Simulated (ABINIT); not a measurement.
Planning a run of ABINIT 10.8.3.22 (patched build) on KBr (Pm-3m). The input:

```
acell 3*1.0 Angstrom
rprim 
  4.043499000000 0.000000000000 0.000000000000
  0.000000000000 4.043499000000 0.000000000000
  0.000000000000 0.000000000000 4.043499000000
ntypat 2
znucl 19 35
natom 2
typat 1 2
xred 
  0.000000000000 0.000000000000 0.000000000000
  0.500000000000 0.500000000000 0.500000000000
pp_dirpath "pseudos"
pseudos "K.upf, Br.upf"
ecut 32
ngkpt 2 2 2
nshiftk 1
shiftk 0 0 0
kptopt 1
chksymbreak 0
istwfk *1
occopt 1
irdwfk 1
optdriver 3
nband 57
ecuteps 4.5
inclvkb 2
awtr 1
symchi 1
gwcalctyp 1
nfreqre 0
nfreqim 16
indata_prefix "in"
outdata_prefix "out"
tmpdata_prefix "tmp"
```

```sh
abinit run.abi > log
```

Estimate wall time and host memory on 1 MPI rank of Arm Neoverse N1, shared host.

It took 21 s; on shared hardware allow 11 s to 43 s. Peak host memory was 0.16 GiB.

[Paths, hosts, dates, memory and timing lines, banners, echoed tables and standing remarks are left out of the program output.]

[Logs are printed without paths, hosts, clocks, repeated set-up lines and the standing remarks that a program may print on its own settings, such as how far it seeks lower states.]

[Runs of the session that timed out or met a known fault of the program may be left out.]

[Hosts, paths, dates, database ids (printed as entryN), source tags and the programs' standing remarks are cut or masked in the printed files.]

[G0W0 gaps are taken among the corrected bands and points alone; a level outside them can change the order at an edge.]

[Where the unnamed code stands beside ABINIT at settings called matched, ABINIT's density can come from a denser mesh and the files from another edition; pairs whose starting gaps differed by over 0.03 eV were left out, so agreement reads better than it is.]
